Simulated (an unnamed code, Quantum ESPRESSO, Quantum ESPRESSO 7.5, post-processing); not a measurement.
# Charging Ag(111), 5 layers

How does the Fermi level of Ag(111), 5 layers move as charge is added against a counter-electrode?

Method: plane-wave DFT, PBE, GBRV ultrasoft pseudopotentials (geometry by the unnamed code with PAW datasets; geometry under PBE), in Quantum ESPRESSO 7.5.

**Measured values to reproduce.**

For Ag (clean (111) face), “Anisotropic work function of elemental crystals” (2019, arxiv:1902.07811) quotes earlier work: work function (clean (111) face) 4.53 eV.

Report form: the programs' logs are mostly left out.

### 1. Starting point

The cell holds 5 atoms: 5 Ag. Its edges and angles: a = 2.892 Å, b = 2.892 Å, c = 24.445 Å, α = 90.0°, β = 90.0°, γ = 60.0°. It derives from Ag. Vacuum lies along c.

### 2. Geometry from the unnamed code

A relaxation in the unnamed code fixes the structure of this slab for the runs on it.

File input.yaml:

```yaml
crystal:
  lattice:
    - [2.8920667351, 0.0, 0.0]
    - [1.4460333675, 2.504603262, 0.0]
    - [0.0, 0.0, 24.4454504039]
  atoms:
    - { symbol: Ag, position: [0.6666666667, 0.6666666667, 0.3068055559] }
    - { symbol: Ag, position: [0.0, 0.0, 0.4034027779] }
    - { symbol: Ag, position: [0.3333333333, 0.3333333333, 0.5] }
    - { symbol: Ag, position: [0.6666666667, 0.6666666667, 0.5965972221] }
    - { symbol: Ag, position: [0.0, 0.0, 0.6931944441] }
kpoints:
  mp_grid: { grid: [12, 12, 1] }
hamiltonian:
  xc: pbe
scf:
  occupations: { method: fermi_dirac, width: 0.1 }
  convergence: { dr2_threshold: 1.0e-08 }
efield:
  axis: 3
  dipole_correction: true
  ramp_position: 0.97
  ramp_width: 0.04
relax:
  f_tol: 0.01
  constraints: [{ sites: [0, 1, 2] }]
output:
  write_potential: true
  write_density: true
  volumetric_format: npy
```

On the command line:

```sh
> dft run input.yaml --threads 8 --pin off --max-ram 16384MiB --backend cpu --events-out ev --progress --plain --runs-dir out
```

Wall time 6.7 s (8 threads of Arm Neoverse V2, shared host); peak memory 0.73 GiB; 50 s of CPU time.

Relaxation path:

```csv
step,energy less that of the first step (eV),largest force component (eV/Å)
1,0.0000,0.1719
2,-0.0066,0.0508
3,-0.0080,0.0073
```

The atoms that moved most (Å):

```csv
atom,dx,dy,dz,length
Ag5,0.000,0.000,0.108,0.108
Ag4,0.000,0.000,0.040,0.040
```

The relaxed structure:

```cif
data_structure
_symmetry_space_group_name_H-M 'P 1'
_symmetry_Int_Tables_number 1
_cell_length_a 2.8921
_cell_length_b 2.8921
_cell_length_c 24.4455
_cell_angle_alpha 90.000
_cell_angle_beta 90.000
_cell_angle_gamma 60.000
_cell_volume 177.07
loop_
_atom_site_label
_atom_site_type_symbol
_atom_site_fract_x
_atom_site_fract_y
_atom_site_fract_z
_atom_site_occupancy
Ag1 Ag 0.66667 0.66667 0.30681 1
Ag2 Ag 0.00000 0.00000 0.40340 1
Ag3 Ag 0.33333 0.33333 0.50000 1
Ag4 Ag 0.66667 0.66667 0.59825 1
Ag5 Ag 0.00000 0.00000 0.69762 1
```

The relaxation lowers the energy by 2 meV an atom. Held were the atoms numbered 1, 2 and 3; the forces quoted are those on the free ones.

Numbers from this step:

- free energy: -37952.0691 eV
- energy at zero smearing: -37952.0391 eV
- smearing term TS: 0.05998 eV
- Fermi energy: 6.043 eV
- symmetry operations: 6
- work function of the upper face: 4.516 eV
- work function of the lower face: 4.480 eV
- dipole along the normal: -0.001444 e·Å

### 3. SCF with pw.x: charge -0.0217 e

ESM with bc3 puts vacuum below and a metal electrode at the cell's upper end, z = c/2, which holds the counter charge and sets the zero of potential. tot_charge counts missing electrons, so a negative value adds electrons. The energies and forces that the log prints for charged cells are not used here.

Level of this step: plane-wave DFT, PBE, GBRV ultrasoft pseudopotentials (Quantum ESPRESSO 7.5).

File q0.in:

```
&control
  prefix = 'q0'
  outdir = './out'
  pseudo_dir = './pseudo'
  calculation = 'scf'
  tprnfor = .true.
/
&system
  ibrav = 0
  nat = 5
  ntyp = 1
  ecutwfc = 40
  ecutrho = 200
  occupations = 'smearing'
  smearing = 'mv'
  degauss = 0.02
  assume_isolated = 'esm'
  esm_bc = 'bc3'
  tot_charge = -0.0217
/
&electrons
  conv_thr = 1e-08
  mixing_beta = 0.4
  electron_maxstep = 120
  mixing_mode = 'local-TF'
/
ATOMIC_SPECIES
  Ag  107.8682  ag_pbe_v1.4.uspp.F.UPF
CELL_PARAMETERS angstrom
  2.89206673507891 0.00000000002887 0.00000000000000
  1.44603336751446 2.50460326203269 0.00000000000000
  0.00000000000000 0.00000000000000 24.44545040390000
ATOMIC_POSITIONS crystal
  Ag  0.666666666667 0.666666666667 -0.134044839211
  Ag  0.000000000000 0.000000000000 -0.037447617211
  Ag  0.333333333333 0.333333333333 0.059149604889
  Ag  0.666666666667 0.666666666667 0.157402404970
  Ag  -0.000000000000 -0.000000000000 0.256767061565
K_POINTS automatic
  12 12 1 0 0 0
```

On the command line:

```sh
> OMP_NUM_THREADS=1 mpirun -n 8 pw.x -nk 8 -in q0.in > q0.out
```

Numbers from this step:

| Quantity | Value |
| --- | --- |
| Fermi energy | -2.236 eV |
| vacuum line at the lower end of the cell, over the Fermi level | 4.483 eV |
| slope of the potential above | -0.5398 eV/Å |
| vacuum line at the upper end of the cell, over the Fermi level | 2.236 eV |

The potential energy, planar mean oscillates, so the rows of the table below give means over windows of 2.43 Å about each position, cut where the curve ends. Its maxima inside the range that stand out by 2 % of the span (Å: eV): -2.1: 0.710, 0.2: 0.805, 2.6: 1.02, 5.1: 1.10, 8.5: 4.03. Its minima: -3.3: -22.6, -0.9: -22.8, 1.5: -22.6, 3.9: -22.8, 6.2: -22.4.

Electrostatic potential energy of an electron; zero at the Fermi level. Potential energy, planar mean against z; means over each step:

z (Å), potential energy, planar mean (eV) and a bar from the least value:
```
   -11.01        4.5 ##############################
    -8.58        4.5 ##############################
    -6.15        4.4 ##############################
    -3.72       -7.7 ##
    -1.29       -8.7 
     1.14       -8.5 
     3.57       -8.5 
     6.00       -8.4 #
     8.43        3.5 ############################
    10.86        3.0 ###########################
```

The run needed 43 iterations to bring the estimated error under 1e-08 Ry.

Inside the slab this potential holds the local part of the pseudopotentials, which can be repulsive at the nuclei; only its value in the vacuum has a meaning of its own.

Gauss's law asks for a slope of 180.95 q/A = -0.542 eV/Å in the gap; the run gives -0.540.

### 4. Self-consistent run: charge -0.0109 e

The charge is stepped; where the run before has converged, its density is the start.

q1.in, as its differences from the input of step 3:

```diff
@@ -1,3 +1,3 @@
 &control
-  prefix = 'q0'
+  prefix = 'q1'
   outdir = './out'
@@ -18,3 +18,3 @@
   esm_bc = 'bc3'
-  tot_charge = -0.0217
+  tot_charge = -0.0109
 /
@@ -25,2 +25,3 @@
   mixing_mode = 'local-TF'
+  startingpot = 'file'
 /
```

On the command line:

```sh
> cp -r out/q0.save out/q1.save
> OMP_NUM_THREADS=1 mpirun -n 8 pw.x -nk 8 -in q1.in > q1.out
```

Numbers from this step:

```
Fermi energy                                                   : -3.361 eV
vacuum line at the lower end of the cell, over the Fermi level : 4.485 eV
slope of the potential above                                   : -0.2711 eV/Å
vacuum line at the upper end of the cell, over the Fermi level : 3.361 eV
```

The electrode's potential over the Fermi level goes from 2.236 to 3.361 eV, the far face's from 4.483 to 4.485 eV.

### 5. SCF with pw.x

q2.in, as its differences from the input of step 4:

```diff
@@ -1,3 +1,3 @@
 &control
-  prefix = 'q1'
+  prefix = 'q2'
   outdir = './out'
@@ -18,3 +18,3 @@
   esm_bc = 'bc3'
-  tot_charge = -0.0109
+  tot_charge = 0.0
 /
```

On the command line:

```sh
> cp -r out/q1.save out/q2.save
> OMP_NUM_THREADS=1 mpirun -n 8 pw.x -nk 8 -in q2.in > q2.out
```

Numbers from this step:

```
Fermi energy                                                   : -4.523 eV
vacuum line at the lower end of the cell, over the Fermi level : 4.490 eV
slope of the potential above                                   : 3.42e-4 eV/Å
vacuum line at the upper end of the cell, over the Fermi level : 4.523 eV
```

The run needed 20 iterations to bring the estimated error under 1e-08 Ry.

The electrode's potential over the Fermi level goes from 3.361 to 4.523 eV, the far face's from 4.485 to 4.490 eV.

### 6. Ground state: charge 0.0109 e

q3.in, as its differences from the input of step 5:

```diff
@@ -1,3 +1,3 @@
 &control
-  prefix = 'q2'
+  prefix = 'q3'
   outdir = './out'
@@ -18,3 +18,3 @@
   esm_bc = 'bc3'
-  tot_charge = 0.0
+  tot_charge = 0.0109
 /
```

On the command line:

```sh
> cp -r out/q2.save out/q3.save
> OMP_NUM_THREADS=1 mpirun -n 8 pw.x -nk 8 -in q3.in > q3.out
```

Read from the output:

```
Fermi energy                                                   : -5.705 eV
vacuum line at the lower end of the cell, over the Fermi level : 4.491 eV
slope of the potential above                                   : 0.2719 eV/Å
vacuum line at the upper end of the cell, over the Fermi level : 5.705 eV
```

The electrode's potential over the Fermi level goes from 4.523 to 5.705 eV, the far face's from 4.490 to 4.491 eV.

### 7. SCF with pw.x: charge 0.0217 e

q4.in, as its differences from the input of step 6:

```diff
@@ -1,3 +1,3 @@
 &control
-  prefix = 'q3'
+  prefix = 'q4'
   outdir = './out'
@@ -18,3 +18,3 @@
   esm_bc = 'bc3'
-  tot_charge = 0.0109
+  tot_charge = 0.0217
 /
```

On the command line:

```sh
> cp -r out/q3.save out/q4.save
> OMP_NUM_THREADS=1 mpirun -n 8 pw.x -nk 8 -in q4.in > q4.out
```

Read from the output:

* Fermi energy: -6.893 eV
* vacuum line at the lower end of the cell, over the Fermi level: 4.493 eV
* slope of the potential above: 0.5409 eV/Å
* vacuum line at the upper end of the cell, over the Fermi level: 6.892 eV

The electrode's potential over the Fermi level goes from 5.705 to 6.892 eV, the far face's from 4.491 to 4.493 eV.

### 8. Ground state: charge 0.0435 e

q5.in, as its differences from the input of step 7:

```diff
@@ -1,3 +1,3 @@
 &control
-  prefix = 'q4'
+  prefix = 'q5'
   outdir = './out'
@@ -18,3 +18,3 @@
   esm_bc = 'bc3'
-  tot_charge = 0.0217
+  tot_charge = 0.0435
 /
```

On the command line:

```sh
> cp -r out/q4.save out/q5.save
> OMP_NUM_THREADS=1 mpirun -n 8 pw.x -nk 8 -in q5.in > q5.out
```

Read from the output:

```
Fermi energy                                                   : -9.332 eV
vacuum line at the lower end of the cell, over the Fermi level : 4.505 eV
slope of the potential above                                   : 1.084 eV/Å
vacuum line at the upper end of the cell, over the Fermi level : 9.331 eV
```

The electrode's potential over the Fermi level goes from 6.892 to 9.331 eV, the far face's from 4.493 to 4.505 eV.

Gauss's law asks for a slope of 180.95 q/A = 1.087 eV/Å in the gap; the run gives 1.084.

Each curve counts from the Fermi level of its own run.

The potential energy (potential at -0.0217 e) oscillates, so the rows of the table below give means over windows of 2.43 Å about each position, cut where the curve ends. Its maxima inside the range that stand out by 2 % of the span (Å: eV): -2.1: 0.710, 0.2: 0.805, 2.6: 1.02, 5.1: 1.10, 8.5: 4.03. Its minima: -3.3: -22.6, -0.9: -22.8, 1.5: -22.6, 3.9: -22.8, 6.2: -22.4.

The runs together. Table of potential energy by z; means over each step:

```csv
z (Å),potential at -0.0217 e (eV),potential at -0.0109 e (eV),potential at 0 e (eV),potential at 0.0109 e (eV),potential at 0.0217 e (eV),potential at 0.0435 e (eV)
-11.01,4.48,4.48,4.49,4.49,4.49,4.51
-8.58,4.48,4.48,4.49,4.49,4.49,4.51
-6.15,4.37,4.38,4.38,4.38,4.38,4.39
-3.72,-7.70,-7.70,-7.70,-7.70,-7.70,-7.70
-1.29,-8.68,-8.68,-8.68,-8.68,-8.68,-8.68
1.14,-8.53,-8.53,-8.53,-8.53,-8.53,-8.53
3.57,-8.55,-8.55,-8.55,-8.55,-8.56,-8.56
6.00,-8.36,-8.36,-8.36,-8.36,-8.37,-8.36
8.43,3.51,3.68,3.87,4.06,4.27,4.72
10.86,2.97,3.73,4.52,5.33,6.16,7.86
```

### 9. Potential against charge, and the capacitance

Read from the output:

| Quantity | Value |
| --- | --- |
| mean capacitance (straight-line fit) | 2.031 μF/cm² |
| effective gap ε₀/C | 4.360 Å |

Table of electrode's potential less the Fermi level by charge of the slab:

```csv
charge of the slab (1e13 e/cm²),electrode's potential less the Fermi level (eV)
-3.00,2.24
-1.50,3.36
0.00,4.52
1.50,5.70
3.00,6.89
6.01,9.33
```

The differential capacitance by charge of the slab:

```csv
charge of the slab (1e13 e/cm²),differential capacitance (μF/cm²)
-2.25,2.12
-0.75,2.07
0.75,2.04
2.25,2.01
4.50,1.98
```

### 10. SCF with pw.x: constant Fermi level -5.0 eV

GC-SCF turns the question round: the Fermi level is set (gcscf_mu, against the electrode) and the charge is found.

mu0.in, as its differences from the input of step 8:

```diff
@@ -1,3 +1,3 @@
 &control
-  prefix = 'q5'
+  prefix = 'mu0'
   outdir = './out'
@@ -18,10 +18,13 @@
   esm_bc = 'bc3'
-  tot_charge = 0.0435
+  lgcscf = .true.
+  gcscf_mu = -5.0
 /
 &electrons
-  conv_thr = 1e-08
-  mixing_beta = 0.4
+  conv_thr = 1e-07
+  mixing_beta = 0.1
   electron_maxstep = 120
-  mixing_mode = 'local-TF'
-  startingpot = 'file'
+  mixing_mode = 'TF'
+  diagonalization = 'rmm-davidson'
+  diago_rmm_conv = .false.
+  diago_full_acc = .true.
 /
```

On the command line:

```sh
> OMP_NUM_THREADS=1 mpirun -n 8 pw.x -nk 8 -in mu0.in > mu0.out
```

Read from the output:

* Fermi energy: -5.003 eV
* vacuum line at the lower end of the cell, over the Fermi level: 4.473 eV
* slope of the potential above: 0.1112 eV/Å
* vacuum line at the upper end of the cell, over the Fermi level: 5.002 eV
* charge found by GC-SCF: 0.004450 e

The potential energy, planar mean oscillates, so the rows of the table below give means over windows of 2.38 Å about each position, cut where the curve ends. Its maxima inside the range that stand out by 2 % of the span (Å: eV): -2.1: 0.688, 0.2: 0.783, 2.6: 0.998, 5.1: 1.09. Its minima: -3.3: -22.6, -0.9: -22.8, 1.5: -22.6, 3.9: -22.8, 6.2: -22.4.

Electrostatic potential energy of an electron; zero at the Fermi level. Table of potential energy, planar mean by z; means over each step:

```csv
z (Å),"potential energy, planar mean (eV)"
-11.03,4.47
-8.65,4.47
-6.27,4.40
-3.89,-7.25
-1.51,-8.89
0.87,-8.77
3.25,-8.66
5.63,-8.46
8.01,2.60
10.39,4.79
```

Gauss's law asks for a slope of 180.95 q/A = 0.111 eV/Å in the gap; the run gives 0.111.

### 11. Self-consistent run: constant Fermi level -3.0 eV

mu1.in, as its differences from the input of step 10:

```diff
@@ -1,3 +1,3 @@
 &control
-  prefix = 'mu0'
+  prefix = 'mu1'
   outdir = './out'
@@ -19,3 +19,3 @@
   lgcscf = .true.
-  gcscf_mu = -5.0
+  gcscf_mu = -3.0
 /
```

On the command line:

```sh
> OMP_NUM_THREADS=1 mpirun -n 8 pw.x -nk 8 -in mu1.in > mu1.out
```

This step gave:

* Fermi energy: -3.007 eV
* vacuum line at the lower end of the cell, over the Fermi level: 4.556 eV
* slope of the potential above: -0.3632 eV/Å
* vacuum line at the upper end of the cell, over the Fermi level: 3.008 eV
* charge found by GC-SCF: -0.01460 e

Gauss's law asks for a slope of 180.95 q/A = -0.365 eV/Å in the gap; the run gives -0.363.

### 12. SCF with pw.x: between two electrodes with a field of 0.002 Ry/bohr

bc2 puts electrodes at both ends of the cell; esm_efield times the cell length sets the bias between them, and the slab stays neutral.

File bc2.in:

```
&control
  prefix = 'bc2'
  outdir = './out'
  pseudo_dir = './pseudo'
  calculation = 'scf'
  tprnfor = .true.
/
&system
  ibrav = 0
  nat = 5
  ntyp = 1
  ecutwfc = 40
  ecutrho = 200
  occupations = 'smearing'
  smearing = 'mv'
  degauss = 0.02
  assume_isolated = 'esm'
  esm_bc = 'bc2'
  esm_efield = 0.002
/
&electrons
  conv_thr = 1e-07
  mixing_beta = 0.4
  electron_maxstep = 120
  mixing_mode = 'local-TF'
/
ATOMIC_SPECIES
  Ag  107.8682  ag_pbe_v1.4.uspp.F.UPF
CELL_PARAMETERS angstrom
  2.89206673507891 0.00000000002887 0.00000000000000
  1.44603336751446 2.50460326203269 0.00000000000000
  0.00000000000000 0.00000000000000 24.44545040390000
ATOMIC_POSITIONS crystal
  Ag  0.666666666667 0.666666666667 -0.195405950388
  Ag  0.000000000000 0.000000000000 -0.098808728388
  Ag  0.333333333333 0.333333333333 -0.002211506288
  Ag  0.666666666667 0.666666666667 0.096041293793
  Ag  -0.000000000000 -0.000000000000 0.195405950388
K_POINTS automatic
  12 12 1 0 0 0
```

On the command line:

```sh
> OMP_NUM_THREADS=1 mpirun -n 8 pw.x -nk 8 -in bc2.in > bc2.out
```

Numbers from this step:

```
Fermi energy                                                   : -3.879 eV
slope of the potential below                                   : -0.1121 eV/Å
vacuum line at the lower end of the cell, over the Fermi level : 5.136 eV
slope of the potential above                                   : -0.1115 eV/Å
vacuum line at the upper end of the cell, over the Fermi level : 3.879 eV
```

(Continued in part 2 of 2.)

[Logs are printed without paths, hosts, clocks, repeated set-up lines and the standing remarks that a program may print on its own settings, such as how far it seeks lower states.]

[Hosts, paths, dates, database ids (printed as entryN), source tags and the programs' standing remarks are cut or masked in the printed files.]

[Maps of the electrostatic potential energy from the unnamed code leave out the sawtooth potential of an applied field or a dipole correction, so their vacuum need not be flat; planar profiles and work functions include it.]
